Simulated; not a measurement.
# The interstitial B_i (void) in Si3N4 (P6_3/m) at charge +2, part 2 of 2

How does the lattice of Si3N4 (P6_3/m) respond to B_i (void) at charge +2, and which states lie at the filling edge? The model is a cell of 126 host atoms with 1 B put in.

Plane-wave PAW DFT, PBEsol; relaxation and single points of a defect supercell at fixed charge in a uniform background.

So far. Step 2 (Geometry, PBEsol): Among the atoms that came to bonding distance: N69–B127 1.54 Å (from 2.52); N117–B127 1.53 Å (from 2.52).

### 3. Single point on the relaxed structure

Level of this step: plane-wave PAW DFT, PBEsol; single point of a charged defect supercell on the structure relaxed with PBEsol; PAW set soft_1.

Defect states can disperse in a cell of this size, so the energy is taken again at a 2×2×2 shifted mesh, on the relaxed structure. This run also reports how far each state near the gap is spread, and the spin density at the nuclei.

The sampling is now a 2×2×2 shifted mesh.

Input file qp2_M1.point/input.yaml:

```yaml
crystal:
  checkpoint: "../qp2_M1.relax.run"
  host: checkpoint
total_charge: 2
basis:
  ecutwfc: 420
  xc_grid: 2
hamiltonian:
  xc: pbesol
  pseudopotentials: { kind: paw, paw: { folder: soft_1 }, xc_functional: pbe }
kpoints:
  mp_grid: { grid: [2, 2, 2], shift: [0.5, 0.5, 0.5] }
magnetization:
  spin_polarized: true
  initial_magnetization: 1
  spin_locking: { lock_magnetization: hard }
scf:
  occupations: { method: fermi_dirac, width: 0.01 }
  max_iter: 100
output:
  forces: true
  eigenvalues: true
  charged_corrections:
    epsilon: [4.29, 4.29, 4.37]
    static_epsilon: [8.29, 8.29, 8.25]
    defect_position: [0.0, 1.0, 0.666667]
  eigenstates: { localisation: true }
  populations: true
  efg: {}
  band_densities: [{ bands: [v1, v1] }, { bands: [c1, c1] }]
  write_density: true
  write_potential: true
  volumetric_format: npy
checkpoint:
  read: "../qp2_M1.relax.run"
  write: "../qp2_M1.point.run"
  compress: false
  write_wavefunctions: false
  write_every: 100000
```

Started as:

```
> dft run input.yaml --threads 4 --pin off --max-ram 15073MiB --backend cpu --events-out ev --progress --plain --runs-dir out
```

Numbers of over 12 decimals in the logs are rounded to 6 here.

The program printed:

```text
[...]
crystal.checkpoint: the structure is that of <dir>, a `relax` run, at its step 14: its result, under pbesol at a charge of 2 e; 127 atoms read, 0 with a starting moment; crystal.structure_sha256 for this input is
[...]
Crystal: 127 atoms, lattice volume = 1318.628 Å³
Basis set: ecut = 420 eV, 25805 PW (Γ), exchange–correlation on 180×180×120 points (8 copies of the dense FFT grid, shifted against one another)
Bands: 416, of which v1, the nominal top of the filled ones, is band 289 counted from 1 (288 counted from 0)
Symmetry: 1 space group operations
[...]
k-points: 4 of 8 (time reversal used)
[...]
Starting moments: Σ|m| = 1 μB on 127 of 127 sites; this step starts from the density that it was given
[...]
SCF iter   5: F=-61130.890116 eV  HF=-61130.890116 eV  |F-HF|=2.15e-9  |Δ(HF+E_count)|=   1.77e-8  Δρ=2.63e-7 (↑2.26e-7 ↓2.63e-7)  dr2=4.11e-9  dr2_m=4.36e-11  M=1.000 μB ∫|m|=1.051 μB  ethr=3.58e-12  ⟨swp⟩=7.0  Hψ=16375  notcnv=0
SCF 1 converged in 5 iterations: F = -61130.890116 eV  dr2 = 4.11e-9
[...]
SCF converged after 5 iterations
Magnetization: 1.0000 μB (289.0000 up, 288.0000 down)
Absolute magnetization: 1.0523 μB (∫|ρ↑−ρ↓|, with the PAW one-centre terms)
[...]
Per-site moments (μB) at R_I (Å): [(-1.769069003948553e-5, 0.711887), (5.265331953490922e-6, 0.713850), (2.209129026857653e-5, 0.715084), [... 124 left out ...]
Free energy (F): -61130.890116 eV
[...]
Internal energy: -61130.890116 eV  (E = F + TS)
E sigma→0 (E₀):  -61130.890116 eV
Fermi energy:    9.188304 (↑ 9.188317, ↓ 9.115951) eV
[...]
--- Forces (eV/Å), atoms counted from 1 ---
  atom   1  Si     0.01723549    -0.00181367     0.01084849
  atom   2  Si    -0.00054209     0.00091087    -0.00020668
  [... 49 atoms left out ...]
  atom  52  Si     0.00087814     0.00422118     0.00113427
  [... 16 atoms left out ...]
  atom  69  N      0.00281871    -0.01248243    -0.00386423
  [... 6 atoms left out ...]
  atom  76  N     -0.00420321    -0.00175374     0.00024499
  [... 7 atoms left out ...]
  atom  84  N     -0.00166068    -0.01127494     0.00410564
  [... 3 atoms left out ...]
  atom  88  Si     0.01114955    -0.00286470     0.00848152
  [... 13 atoms left out ...]
  atom 102  Si     0.00350294     0.00028203     0.00472662
  [... 9 atoms left out ...]
  atom 112  N      0.00299660    -0.00157979    -0.00295634
  [... 4 atoms left out ...]
  atom 117  N      0.00384343    -0.00293947    -0.00662795
  [... 3 atoms left out ...]
  atom 121  N      0.00051682     0.00396212    -0.00153726
  [... 5 atoms left out ...]
  atom 127  B      0.01825886     0.00906727     0.00354831
  max |Σ_I F_I| component: 3.58e-6 eV/Å
--- PAW observables at the nuclei: V_zz in 10²¹ V/m², potentials from the cell's mean, atoms counted from 1 ---
  [... 102 lines on atoms farther from the defect left out ...]
  atom  52  Si V_zz =    +0.948125   η = 0.6152   by run symmetry: allowed
            electrostatic potential = -1359.912786 V   contact ρ = 12820.552913 e/Å³   contact ρ_s (e/Å³): all electrons +0.002703, valence +0.002803
  [... 32 lines on atoms farther from the defect left out ...]
  atom  69  N  V_zz =    +1.398548   η = 0.6152   by run symmetry: allowed
[...]
atom  76  N  V_zz =    -4.691648   η = 0.1036   by run symmetry: allowed
[...]
atom  84  N  V_zz =    -4.040097   η = 0.0771   by run symmetry: allowed
[...]
atom  88  Si V_zz =    +1.977728   η = 0.2159   by run symmetry: allowed
[...]
atom 102  Si V_zz =    -1.539949   η = 0.3776   by run symmetry: allowed
[...]
atom 112  N  V_zz =    -3.946008   η = 0.1951   by run symmetry: allowed
[...]
atom 117  N  V_zz =    -2.829552   η = 0.1960   by run symmetry: allowed
[...]
atom 121  N  V_zz =    -4.673452   η = 0.0820   by run symmetry: allowed
[...]
atom 127  B  V_zz =    +3.341243   η = 0.2054   by run symmetry: allowed
[...]
F Makov-Payne    = n/a  (the rows are of the electrons' constant alone; dft place-levels tells what screens the charge)
[...]
--- Band table (eV; the first three rows and the last of 8) ---
[...]
[... further k-points left out ...]
--- Löwdin populations: 127 sites ---
  site symbol       q [e]    m [muB]
     0     Si      2.6314     0.0000
     1     Si      2.6346     0.0000
  [... 49 atoms left out ...]
    51     Si      2.6372    -0.0004
  [... 16 atoms left out ...]
    68      N      5.6642     0.0195
  [... 6 atoms left out ...]
    75      N      5.8892     0.0129
  [... 7 atoms left out ...]
    83      N      5.8554     0.0500
  [... 3 atoms left out ...]
    87     Si      2.6371    -0.0012
  [... 13 atoms left out ...]
   101     Si      2.6403    -0.0016
  [... 9 atoms left out ...]
   111      N      5.8707     0.0210
  [... 4 atoms left out ...]
   116      N      5.6565     0.0247
  [... 3 atoms left out ...]
   120      N      5.8866     0.0113
  [... 5 atoms left out ...]
   126      B      2.7748     0.8131
  spilling = 0.013947 (of n_electrons = 577.000000)
--- Band densities, each state counted as filled ---
  window                                       electrons  max residual (eV)  cut levels
  bands: [v1, v1]                    1.000000 + 1.000000             3.4e-4           0
  bands: [c1, c1]                    1.000000 + 1.000000             2.9e-4           0
```

The job ended after 7 min (4 threads of Arm Neoverse V2, shared host; peak memory 9.9 GiB).

The column dr2 measures how far the density is from self-consistency, as an energy; F and HF (Harris–Foulkes) agree once it is small.

Under PBEsol at a 2×2×2 shifted mesh the largest force component on this structure is 0.02 eV/Å.

States next to the filling edge at the first k-point, on the run's own zero (eigenstates.tsv). The participation number counts the atoms that a state is spread over, of 127; bands count from 0.

| spin | band | energy (eV) | occupation | participation | largest share on | share |
| --- | --- | --- | --- | --- | --- | --- |
| down | 282 | 7.684 | 1.00 | 29.7 | N19 | 0.09 |
| down | 283 | 7.733 | 1.00 | 55.8 | N31 | 0.04 |
| down | 284 | 7.835 | 1.00 | 20.6 | N104 | 0.12 |
| down | 285 | 7.906 | 1.00 | 20.9 | N107 | 0.09 |
| down | 286 | 7.955 | 1.00 | 57.8 | N23 | 0.04 |
| down | 287 | 8.045 | 1.00 | 26.4 | N62 | 0.09 |
| down | 288 | 10.129 | 0.00 | 2.8 | B127 | 0.58 |
| down | 289 | 10.650 | 0.00 | 4.1 | B127 | 0.48 |
| down | 290 | 12.449 | 0.00 | 31.2 | Si93 | 0.11 |
| down | 291 | 12.587 | 0.00 | 44.9 | Si93 | 0.07 |
| down | 292 | 12.690 | 0.00 | 51.0 | Si51 | 0.06 |
| up | 283 | 7.729 | 1.00 | 55.5 | N31 | 0.04 |
| up | 284 | 7.834 | 1.00 | 20.5 | N104 | 0.12 |
| up | 285 | 7.903 | 1.00 | 21.4 | N65 | 0.09 |
| up | 286 | 7.948 | 1.00 | 56.4 | N23 | 0.05 |
| up | 287 | 8.043 | 1.00 | 26.4 | N62 | 0.09 |
| up | 288 | 8.308 | 1.00 | 3.6 | B127 | 0.51 |
| up | 289 | 10.066 | 0.00 | 3.6 | B127 | 0.51 |
| up | 290 | 12.424 | 0.00 | 26.9 | Si93 | 0.13 |
| up | 291 | 12.551 | 0.00 | 43.2 | Si93 | 0.06 |
| up | 292 | 12.675 | 0.00 | 53.9 | Si51 | 0.06 |
| up | 293 | 12.782 | 0.00 | 61.0 | Si99 | 0.04 |

Under PBEsol at the first k-point of a 2×2×2 shifted mesh, the highest filled state is spin up, spread over 4 of 127 atoms, and the lowest empty one, 1.76 eV above it, is spin up, spread over 4 of 127 atoms.

Valence electrons by atom (Löwdin), nearest atoms first, with the excess over far atoms of the same element, which can also hold differences between inequivalent host sites (the log counts sites from 0):

| atom | distance from the centre (Å) | electrons | excess |
| --- | --- | --- | --- |
| B127 | 0.95 | 2.775 | - |
| N117 | 2.24 | 5.657 | -0.239 |
| N69 | 2.24 | 5.664 | -0.232 |
| N112 | 2.50 | 5.871 | -0.025 |
| N121 | 2.52 | 5.887 | -0.009 |
| N84 | 2.53 | 5.855 | -0.040 |
| N76 | 2.54 | 5.889 | -0.007 |
| Si52 | 2.79 | 2.637 | 0.003 |

The largest moments in the atoms' spheres: B127 0.22, N84 0.04, N117 0.03, N69 0.03, N112 0.02, N76 0.01 μB.

Contact couplings A = (2/3) μ0 ge μB gN μN ρs / (2S h), for each element's most abundant magnetic isotope:

| atom | isotope | distance from the centre (Å) | contact spin density (e/Å³) | A (MHz) |
| --- | --- | --- | --- | --- |
| B127 | 11B | 0.95 | 3.78 | 803.6 |
| Si93 | 29Si | 3.05 | 0.110 | -14.5 |
| N69 | 14N | 2.24 | 0.252 | 12.1 |
| N117 | 14N | 2.24 | 0.153 | 7.3 |
| Si43 | 29Si | 2.83 | 0.0485 | -6.4 |
| N84 | 14N | 2.53 | 0.106 | 5.1 |
| N112 | 14N | 2.50 | 0.0612 | 2.9 |
| N108 | 14N | 4.57 | 0.0536 | 2.6 |
| Si60 | 29Si | 3.49 | -0.0117 | 1.5 |
| Si99 | 29Si | 3.43 | 0.0110 | -1.4 |

Spin density in the ac plane at fractional y = 0.000, through the centre, with atoms of Si and N within 0.45 Å of it.

Ten even steps from '0' (0.00 e/Å³) to '9' (0.31 e/Å³), each cell a mean:
```
0000000000000000000000000000000000000
0000000000000000000000000000000000000
0000000000000000000000000000000000000
0000000000000000000000000000000000000
0000000000000000000000000000000000000
1000000000000000000000000000000000012
4100000000000000000000000000000000245
6200000000000000000000000000000000389
6200000000000000000000000000000001489
3100000000000000000000000000000000255
1000000000000000000000000000000000122
0000000000000000000000000000000000000
0000000000000000000000000000000000000
0000000000000000000000000000000000000
0000000000000000000000000000000000000
0000000000000000000000000000000000000
0000000000000000000000000000000000000
0000000000000000000000000000000000000
0000000000000000000000000000000000000
0000000000000000000000000000000000000
0000000000000000000000000000000000000
0000000000000000000000000000000000000
0000000000000000000000000000000000000
0000000000000000000000000000000000000
```
Columns run along a (13.2 Å), rows up along c (8.7 Å). Atoms in or near the plane, at fractional coordinates: Si at (0.21, 0.08), Si at (0.79, 0.24), N at (0.67, 0.25), N at (0.33, 0.08), Si at (0.22, 0.42), Si at (0.78, 0.57), N at (0.66, 0.59), N at (0.33, 0.42), Si at (0.22, 0.75), Si at (0.79, 0.92), N at (0.67, 0.91), N at (0.33, 0.75).

Valence density in the ac plane at fractional y = 0.000, through the centre, with atoms of Si and N within 0.45 Å of it. It is the smooth field of the valence electrons, not physical close to the nuclei.

Ten even steps from '0' (0.0 e/Å³) to '9' (3.5 e/Å³), each cell a mean:
```
0000000000000000000000125631100000000
0000000000000000000000149963100000000
0000000000000000000000148962100000000
0000000000112100000000024421000000000
0000000001257520000000001100000000000
0000000001389831000000000000000000000
0000000001369730000000000000000000000
0000000000123310000000012210000000011
0000000000000000000000147631000000011
0000000000000000000000269952000000000
0000000000000000000000158842000000000
0000000000011100000000023321000000000
0000000001257520000000000000001000000
0000000001389831000000000000001000000
0000000001369730000000000000001000000
0000000000124310000000011110001000000
0000000000000000000000136631000000000
0000000000000000000000159962100000000
0000000000000000000000159952100000000
0000001000112100000000023321000000000
0000000001257520000000000100001000000
0000000001389831000000000000000000000
0000000001379730000000000000001100000
0000000000124310000000001110001100000
```
Columns run along a (13.2 Å), rows up along c (8.7 Å). Atoms in or near the plane, at fractional coordinates: Si at (0.21, 0.08), Si at (0.79, 0.24), N at (0.67, 0.25), N at (0.33, 0.08), Si at (0.22, 0.42), Si at (0.78, 0.57), N at (0.66, 0.59), N at (0.33, 0.42), Si at (0.22, 0.75), Si at (0.79, 0.92), N at (0.67, 0.91), N at (0.33, 0.75).

Electrostatic potential energy in the ac plane at fractional y = 0.000, through the centre, with atoms of Si and N within 0.45 Å of it. With pseudopotentials it is smooth inside the atoms' cores, unlike the true potential.

Values in eV, 13 rows by 16 columns, each cell a mean:
```
 14  13   9   5  11  13  13  13  12   9 -18 -12 -20 -19   8  13
 13  13   8   3  10  12  12  13  12   9 -19 -12 -20 -17   8  13
 13  12  -7 -23  -6 -21   5  11  13  12  11  10   3   3  10  12
 12  11  -9 -23 -10 -26   3  11  13  12  13  11   6   7   8   7
 11  13   7  -2   8   9  12  12  12   9 -12  -4 -18  -8   6   4
 13  13  10   7  11  13  13  13  12   7 -26 -17 -19 -17   8  10
 13  12  -1 -17   1  -7   9  12  12  11   5   6 -12  -3  11  13
 14  11 -12 -22 -14 -30   1  11  13  13  13  12   7   8  12  13
 14  13   2 -13   4  -1  10  12  12  11   2   5  -8  -3  11  14
 14  13  10   7  11  13  13  13  12   7 -26 -17 -20 -18   9  14
 14  13   4  -7   7   6  11  12  12  10  -6  -1 -17 -11  10  14
 14  12 -11 -22 -12 -29   2  11  13  13  13  12   6   7  12  14
 14  12  -5 -21  -3 -15   7  12  13  12  11  10   0   2  12  14
```
Columns run along a (13.2 Å; values clipped at the 3rd and 97th percentile), rows up along c (8.7 Å). Atoms in or near the plane, at fractional coordinates: Si at (0.21, 0.08), Si at (0.79, 0.24), N at (0.67, 0.25), N at (0.33, 0.08), Si at (0.22, 0.42), Si at (0.78, 0.57), N at (0.66, 0.59), N at (0.33, 0.42), Si at (0.22, 0.75), Si at (0.79, 0.92), N at (0.67, 0.91), N at (0.33, 0.75).

From the caveats of place-levels on the PBEsol run of this state at a 2×2×2 shifted mesh, each cut to its opening words:

- charge +2 (1 μB): it parts from the run that its charge is read beside by 2 carriers, of which the mean alone is read, by its potential at epsilon [4.29, 4.29, 4.37], taken for [...]
- charge +2 (1 μB): the far atoms show a dipole or second moment of the defect's charge, for which the correction takes or leaves out 0.081 eV: further moments aren't read, and [...]
- charge +2 (1 μB): flagged: stability check not made

### 4. Results

| Item | Value |
| --- | --- |
| charge | +2 |
| total moment | 1.00 μB, locked in the input |
| energy gained in the first finished relaxation of this state as set up | 6.33 eV, from the start as set up |
| largest displacement from the places given at the start | 0.95 Å |
| neighbours of B127 | N 1.53, N 1.54, Si 2.21, Si 2.39, N 2.65, N 2.69, Si 2.73, N 2.74 Å |
| correction by place-levels, image charge and alignment (PBEsol) | 0.99 eV |
| highest filled state at the first k-point | spin up, spread over 4 of 127 atoms |
| lowest empty state at the first k-point | 1.76 eV above it, spin up, spread over 4 of 127 atoms |
| largest contact hyperfine coupling | 804 MHz (11B, B127) |

At charge +2 the cell relaxes by 6.33 eV from its start (a figure that depends in part on that start) in its first finished relaxation; after the last one (PBEsol) atoms stand up to 0.95 Å from the places given at the start; at the first k-point the highest filled state is spread over 4 of 127 atoms and the lowest empty one lies 1.76 eV above it. place-levels (PBEsol) holds charge +2 at 1 μB, and puts (+2/+1) at 0.71 eV above the valence top, with a gap of 4.19 eV. The energy fell by 6.335 eV from the randomly displaced start; against the sites as typed, B127 ends farthest off, by 0.95 Å, once the mean shift is taken out. B127 ends 0.95 Å from where it was put, so the defect's name tells the start alone. Against a neutral run at the same places, place-levels reads the difference in charge as narrow (1.38 Å where it is widest against the cell, wide from 1.98 Å); the carrier so read can be that of either run. Keep in mind: the images are only 8.7 Å apart; PBEsol makes the gap too small and tends to spread out bound carriers.

[Logs are printed without paths, hosts, clocks, repeated set-up lines and the standing remarks that a program may print on its own settings, such as how far it seeks lower states.]

[Hosts, paths, dates, database ids (printed as entryN), source tags and the programs' standing remarks are cut or masked in the printed files.]

[A defect's name tells the site on which it was built; relaxed atoms can leave that site.]

[For some hosts the program warned that the k-mesh of the response run may be too coarse for force constants and the static dielectric constant; such warnings are not shown here.]
